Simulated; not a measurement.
# GeSb2Te4 (R3m): the gap under strain at three levels, part 2 of 3

Aim: how the gap of GeSb2Te4 (R3m) follows strain, by a semilocal functional, a hybrid and G0W0.

A semilocal functional, HSE06 and G0W0, plane waves, PAW. Known limits of the many-body steps: not at the basis limit; model gap, bands may invert with spin-orbit coupling; mesh may overstate the screening; no spin-orbit coupling.

So far. Step 9 (Hydrostatic -1.5 %: HSE06): The gap stands +0.04 eV against PBE. Step 11 (Hydrostatic -4.0 %: PBE): At this level the bands touch or overlap.

### 13. Uniaxial along z +4.0 %: PBE

Contents of input.yaml:

```yaml
crystal:
  lattice:
    - [2.1547300807, 1.2440339921, 14.4529646614]
    - [-2.1547300807, 1.2440339921, 14.4529646614]
    - [0.0, -2.4880679842, 14.4529646614]
  atoms:
    - { symbol: Ge, position: [0.5728522111, 0.5728522111, 0.5728522111] }
    - { symbol: Sb, position: [0.4239922552, 0.4239922552, 0.4239922552] }
    - { symbol: Sb, position: [0.9977630096, 0.9977630096, 0.9977630096] }
    - { symbol: Te, position: [0.8739014353, 0.8739014353, 0.8739014353] }
    - { symbol: Te, position: [0.1300712016, 0.1300712016, 0.1300712016] }
    - { symbol: Te, position: [0.7103508074, 0.7103508074, 0.7103508074] }
    - { symbol: Te, position: [0.2910680799, 0.2910680799, 0.2910680799] }
kpoints:
  mp_grid: { grid: [6, 6, 6] }
  band_path:
    path:
      - [0.0, 0.0, 0.0]
      - [0.5, 0.5, 0.5]
      - [0.82799106, 0.17200894, 0.5]
      - [0.5, -0.17200894, 0.17200894]
      - [0.5, 0.0, 0.0]
      - [0.33600447, -0.33600447, 0.0]
      - [0.66399553, 0.0, 0.33600447]
      - [0.5, 0.0, 0.5]
      - [0.1, 0.0, 0.0]
      - [0.532799106, 0.467200894, 0.5]
      - [0.033600447, -0.033600447, 0.0]
    npoints: 1
hamiltonian:
  xc: pbe
  pseudopotentials: { kind: paw, paw: { folder: soft_1 } }
scf:
  occupations: { method: fermi_dirac, width: 0.02 }
  n_extra_bands: 6
output:
  eigenvalues: true
  forces: true
  stress: true
```

The run is started by

```sh
$ dft run input.yaml --threads 3 --pin off --max-ram 92160MiB --backend cuda --events-out ev --progress --plain --runs-dir out --devices 1 --max-vram 13GiB
```

Wall time 12 s (1 × NVIDIA H100 80GB HBM3 (shared by 6 runs) with 3 threads of AMD EPYC 7R13 (Zen 3), shared host); peak memory 0.98 GiB.

This step gave:

```
pressure             : -0.4222 GPa
gap                  : 0.2784 eV
valence top at       : k = (0.100, 0.000, 0.000)
conduction bottom at : T
least direct gap     : 0.3709 eV
```

The gap is indirect, with the least direct gap 0.09 eV higher.

### 14. Uniaxial along z +4.0 %: G0W0

This step: G0W0 on PBE, plane waves, PAW; PAW set soft_1.

input.yaml, the sections that differ from step 13:

```yaml
kpoints:
  mp_grid: { grid: [4, 4, 4] }
scf:
  occupations: { method: fixed }
gw:
  n_empty_bands: 840
  ecut_chi: 140
  qp_bands: [v2, c2]
  qp_kpoints: band_edges
  screening: { model: contour_deformation }
# crystal, hamiltonian: as in step 13
# output: removed
```

The job ended after 3.8 min (1 × NVIDIA H100 80GB HBM3 (shared by 6 runs) with 3 threads; peak memory 3.9 GiB).

This step gave:

| Item | Value |
| --- | --- |
| bands summed | 894 |
| RPA ε∞ on this mesh (eigenvalues) | 29.98, 33.29, 33.29 |
| plane waves in the screening matrix | 837 |
| G0W0 gap on the mesh | 0.4144 eV |
| k of the valence top | -0.5, -0.5, -0.5 |
| k of the conduction bottom | -0.5, -0.5, -0.5 |
| starting gap on the mesh | 0.3619 eV |
| least direct G0W0 gap on the computed points | 0.4144 eV |

The gap on the mesh goes from 0.36 eV to 0.41 eV, a correction of +0.05 eV. Between the two edge states, bare exchange in place of the xc potential would open the gap by 1.87 eV, and correlation takes back 1.81 eV. The start differs from the 0.28 eV found before because this mesh misses an edge.

### 15. Uniaxial along z +4.0 %: HSE06

This step: DFT, HSE06, plane waves, PAW; PAW set soft_1.

input.yaml: that of step 14 with these lines changed.

```diff
@@ -15,4 +15,18 @@
   mp_grid: { grid: [4, 4, 4] }
+  band_path:
+    path:
+      - [0.0, 0.0, 0.0]
+      - [0.5, 0.5, 0.5]
+      - [0.82799106, 0.17200894, 0.5]
+      - [0.5, -0.17200894, 0.17200894]
+      - [0.5, 0.0, 0.0]
+      - [0.33600447, -0.33600447, 0.0]
+      - [0.66399553, 0.0, 0.33600447]
+      - [0.5, 0.0, 0.5]
+      - [0.1, 0.0, 0.0]
+      - [0.532799106, 0.467200894, 0.5]
+      - [0.033600447, -0.033600447, 0.0]
+    npoints: 1
 hamiltonian:
-  xc: pbe
+  xc: hse06
   pseudopotentials: { kind: paw, paw: { folder: soft_1 } }
@@ -20,7 +34,4 @@
   occupations: { method: fixed }
-gw:
-  n_empty_bands: 840
-  ecut_chi: 140
-  qp_bands: [v2, c2]
-  qp_kpoints: band_edges
-  screening: { model: contour_deformation }
+  n_extra_bands: 6
+output:
+  eigenvalues: true
```

Elapsed: 68 s, on 1 × NVIDIA H100 80GB HBM3 (shared by 6 runs) with 3 threads; peak memory 2.2 GiB; 2.5 min of CPU time.

This step gave:

- gap: 0.4718 eV
- valence top at: k = (0.100, 0.000, 0.000)
- conduction bottom at: T
- least direct gap: 0.4939 eV

The gap stands +0.19 eV against PBE.

### 16. Biaxial in xy +2.0 %: relaxing the ions

This step: DFT, PBE, plane waves, PAW; PAW set soft_1.

The cell differs from the one that the last finished run ended in (a 14.666 → 14.127 Å, b 14.666 → 14.127 Å, c 14.666 → 14.127 Å, α 16.9 → 17.9°, β 16.9 → 17.9°, γ 16.9 → 17.9°).

Contents of input.yaml:

```yaml
crystal:
  lattice:
    - [2.1978246823, 1.268914672, 13.8970814052]
    - [-2.1978246823, 1.268914672, 13.8970814052]
    - [0.0, -2.5378293439, 13.8970814052]
  atoms:
    - { symbol: Ge, position: [0.5706578119, 0.5706578119, 0.5706578119] }
    - { symbol: Sb, position: [0.4267295245, 0.4267295245, 0.4267295245] }
    - { symbol: Sb, position: [0.9974625179, 0.9974625179, 0.9974625179] }
    - { symbol: Te, position: [0.8703990203, 0.8703990203, 0.8703990203] }
    - { symbol: Te, position: [0.134247346, 0.134247346, 0.134247346] }
    - { symbol: Te, position: [0.7112635211, 0.7112635211, 0.7112635211] }
    - { symbol: Te, position: [0.2892392584, 0.2892392584, 0.2892392584] }
kpoints:
  mp_grid: { grid: [6, 6, 6] }
hamiltonian:
  xc: pbe
  pseudopotentials: { kind: paw, paw: { folder: soft_1 } }
scf:
  occupations: { method: fermi_dirac, width: 0.02 }
relax:
  f_tol: 0.01
```

It took 14 s on 1 × NVIDIA H100 80GB HBM3 (shared by 6 runs) with 3 threads; peak memory 1 GiB; 20 s of CPU time.

The steps of the relaxation:

```
step  energy less that of the first step (eV)  largest force component (eV/Å)
   1                                   0.0000                          0.1817
   2                                  -0.0067                          0.1169
   3                                  -0.0086                          0.0212
   4                                  -0.0088                          0.0132
   5                                  -0.0088                          0.0072
```

The run keeps the 6 symmetry operations that it works with, so distortions that break them were not tested.

The atoms that moved most (Å):

| atom | dx | dy | dz | length |
| --- | --- | --- | --- | --- |
| Te5 | 0.000 | 0.000 | -0.060 | 0.060 |
| Te7 | 0.000 | 0.000 | 0.042 | 0.042 |
| Te4 | 0.000 | 0.000 | 0.037 | 0.037 |
| Sb2 | 0.000 | 0.000 | -0.030 | 0.030 |
| Sb3 | 0.000 | 0.000 | 0.011 | 0.011 |
| Ge1 | 0.000 | 0.000 | 0.011 | 0.011 |
| Te6 | 0.000 | 0.000 | -0.010 | 0.010 |

### 17. Biaxial in xy +2.0 %: PBE

Contents of input.yaml:

```yaml
crystal:
  lattice:
    - [2.1978246823, 1.268914672, 13.8970814052]
    - [-2.1978246823, 1.268914672, 13.8970814052]
    - [0.0, -2.5378293439, 13.8970814052]
  atoms:
    - { symbol: Ge, position: [0.5709107885, 0.5709107885, 0.5709107885] }
    - { symbol: Sb, position: [0.426007244, 0.426007244, 0.426007244] }
    - { symbol: Sb, position: [0.9977221974, 0.9977221974, 0.9977221974] }
    - { symbol: Te, position: [0.8712839387, 0.8712839387, 0.8712839387] }
    - { symbol: Te, position: [0.1328096172, 0.1328096172, 0.1328096172] }
    - { symbol: Te, position: [0.7110186463, 0.7110186463, 0.7110186463] }
    - { symbol: Te, position: [0.290246568, 0.290246568, 0.290246568] }
kpoints:
  mp_grid: { grid: [6, 6, 6] }
  band_path:
    path:
      - [0.0, 0.0, 0.0]
      - [0.5, 0.5, 0.5]
      - [0.82799106, 0.17200894, 0.5]
      - [0.5, -0.17200894, 0.17200894]
      - [0.5, 0.0, 0.0]
      - [0.33600447, -0.33600447, 0.0]
      - [0.66399553, 0.0, 0.33600447]
      - [0.5, 0.0, 0.5]
      - [0.1, 0.0, 0.0]
      - [0.532799106, 0.467200894, 0.5]
      - [0.033600447, -0.033600447, 0.0]
    npoints: 1
hamiltonian:
  xc: pbe
  pseudopotentials: { kind: paw, paw: { folder: soft_1 } }
scf:
  occupations: { method: fermi_dirac, width: 0.02 }
  n_extra_bands: 6
output:
  eigenvalues: true
  forces: true
  stress: true
```

Wall time 7.6 s (1 × NVIDIA H100 80GB HBM3 (shared by 6 runs) with 3 threads); peak memory 0.99 GiB; 8.6 s of CPU time.

Numbers from this step:

- pressure: -1.171 GPa
- gap: 0.2541 eV
- valence top at: k = (0.034, -0.034, 0.000)
- conduction bottom at: k = (0.533, 0.467, 0.500)
- least direct gap: 0.2820 eV

The gap is indirect, with the least direct gap 0.03 eV higher.

### 18. Biaxial in xy +2.0 %: G0W0

This step: G0W0 on PBE, plane waves, PAW; PAW set soft_1.

input.yaml, the sections that differ from step 17:

```yaml
kpoints:
  mp_grid: { grid: [4, 4, 4] }
scf:
  occupations: { method: fixed }
gw:
  n_empty_bands: 840
  ecut_chi: 140
  qp_bands: [v2, c2]
  qp_kpoints: band_edges
  screening: { model: contour_deformation }
# crystal, hamiltonian: as in step 17
# output: removed
```

Elapsed: 3.2 min, on 1 × NVIDIA H100 80GB HBM3 (shared by 6 runs) with 3 threads; peak memory 3.8 GiB.

Numbers from this step:

```
bands summed                                 : 894
RPA ε∞ on this mesh (eigenvalues)            : 33.65, 33.65, 36.35
plane waves in the screening matrix          : 873
G0W0 gap on the mesh                         : 0.4736 eV
k of the valence top                         : -0.5, -0.5, -0.5
k of the conduction bottom                   : -0.5, -0.5, -0.5
starting gap on the mesh                     : 0.4831 eV
least direct G0W0 gap on the computed points : 0.4736 eV
```

The gap on the mesh goes from 0.48 eV to 0.47 eV, a correction of −0.01 eV. Between the two edge states, bare exchange in place of the xc potential would open the gap by 1.46 eV, and correlation takes back 1.47 eV. The start differs from the 0.25 eV found before because this mesh misses an edge.

### 19. Biaxial in xy +2.0 %: HSE06

This step: DFT, HSE06, plane waves, PAW; PAW set soft_1.

input.yaml: that of step 18 with these lines changed.

```diff
@@ -15,4 +15,18 @@
   mp_grid: { grid: [4, 4, 4] }
+  band_path:
+    path:
+      - [0.0, 0.0, 0.0]
+      - [0.5, 0.5, 0.5]
+      - [0.82799106, 0.17200894, 0.5]
+      - [0.5, -0.17200894, 0.17200894]
+      - [0.5, 0.0, 0.0]
+      - [0.33600447, -0.33600447, 0.0]
+      - [0.66399553, 0.0, 0.33600447]
+      - [0.5, 0.0, 0.5]
+      - [0.1, 0.0, 0.0]
+      - [0.532799106, 0.467200894, 0.5]
+      - [0.033600447, -0.033600447, 0.0]
+    npoints: 1
 hamiltonian:
-  xc: pbe
+  xc: hse06
   pseudopotentials: { kind: paw, paw: { folder: soft_1 } }
@@ -20,7 +34,8 @@
   occupations: { method: fixed }
-gw:
-  n_empty_bands: 840
-  ecut_chi: 140
-  qp_bands: [v2, c2]
-  qp_kpoints: band_edges
-  screening: { model: contour_deformation }
+  n_extra_bands: 6
+output:
+  eigenvalues: true
+  write_density: true
+  write_potential: true
+  elf: true
+  volumetric_format: npy
```

It took 77 s on 1 × NVIDIA H100 80GB HBM3 (shared by 6 runs) with 3 threads; peak memory 2.3 GiB.

Numbers from this step:

```yaml
gap: 0.4376 eV
valence_top_at: k = (0.034, -0.034, 0.000)
conduction_bottom_at: k = (0.533, 0.467, 0.500)
least_direct_gap: 0.4715 eV
```

The gap stands +0.18 eV against PBE.

### 20. Uniaxial along x -0.5 %: relaxing the ions

This step: DFT, PBE, plane waves, PAW; PAW set soft_1.

The cell differs from the one that the last finished run ended in (α 17.9 → 17.5°, β 17.9 → 17.5°, γ 17.9 → 17.5°; other edges change by under 0.2 %).

Contents of input.yaml:

```yaml
crystal:
  lattice:
    - [2.1439564303, 1.2440339921, 13.8970814052]
    - [-2.1439564303, 1.2440339921, 13.8970814052]
    - [0.0, -2.4880679842, 13.8970814052]
  atoms:
    - { symbol: Ge, position: [0.5706578119, 0.5706578119, 0.5706578119] }
    - { symbol: Sb, position: [0.4267295245, 0.4267295245, 0.4267295245] }
    - { symbol: Sb, position: [0.9974625179, 0.9974625179, 0.9974625179] }
    - { symbol: Te, position: [0.8703990203, 0.8703990203, 0.8703990203] }
    - { symbol: Te, position: [0.134247346, 0.134247346, 0.134247346] }
    - { symbol: Te, position: [0.7112635211, 0.7112635211, 0.7112635211] }
    - { symbol: Te, position: [0.2892392584, 0.2892392584, 0.2892392584] }
kpoints:
  mp_grid: { grid: [6, 6, 6] }
hamiltonian:
  xc: pbe
  pseudopotentials: { kind: paw, paw: { folder: soft_1 } }
scf:
  occupations: { method: fermi_dirac, width: 0.02 }
relax:
  f_tol: 0.01
```

Elapsed: 15 s, on 1 × NVIDIA H100 80GB HBM3 (shared by 6 runs) with 3 threads; peak memory 1 GiB; 22 s of CPU time.

The steps of the relaxation:

```csv
step,energy less that of the first step (eV),largest force component (eV/Å)
1,0.0000,0.0302
2,-0.0002,0.0190
3,-0.0003,0.0048
```

Forces are held to the 2 operations that the run works with; a distortion that breaks them can't arise in this run.

The atoms that moved most (Å):

| atom | dx | dy | dz | length |
| --- | --- | --- | --- | --- |
| Te5 | 0.000 | 0.009 | 0.007 | 0.011 |
| Te7 | 0.000 | -0.005 | -0.007 | 0.009 |
| Sb2 | 0.000 | 0.006 | 0.003 | 0.006 |
| Te4 | 0.000 | -0.006 | -0.002 | 0.006 |
| Ge1 | 0.000 | -0.004 | 0.003 | 0.005 |

(Part 2 of 3 ends here.)

[Paths, hosts, dates, memory and timing lines, banners, echoed tables and standing remarks are left out of the program output.]

[Logs are printed without paths, hosts, clocks, repeated set-up lines and the standing remarks that a program may print on its own settings, such as how far it seeks lower states.]

[Runs of the session that timed out or met a known fault of the program may be left out.]

[Cells called generated may have been cut or substituted from an entry of the Crystallography Open Database or the Materials Project.]

[Hosts, paths, dates, database ids (printed as entryN), source tags and the programs' standing remarks are cut or masked in the printed files.]
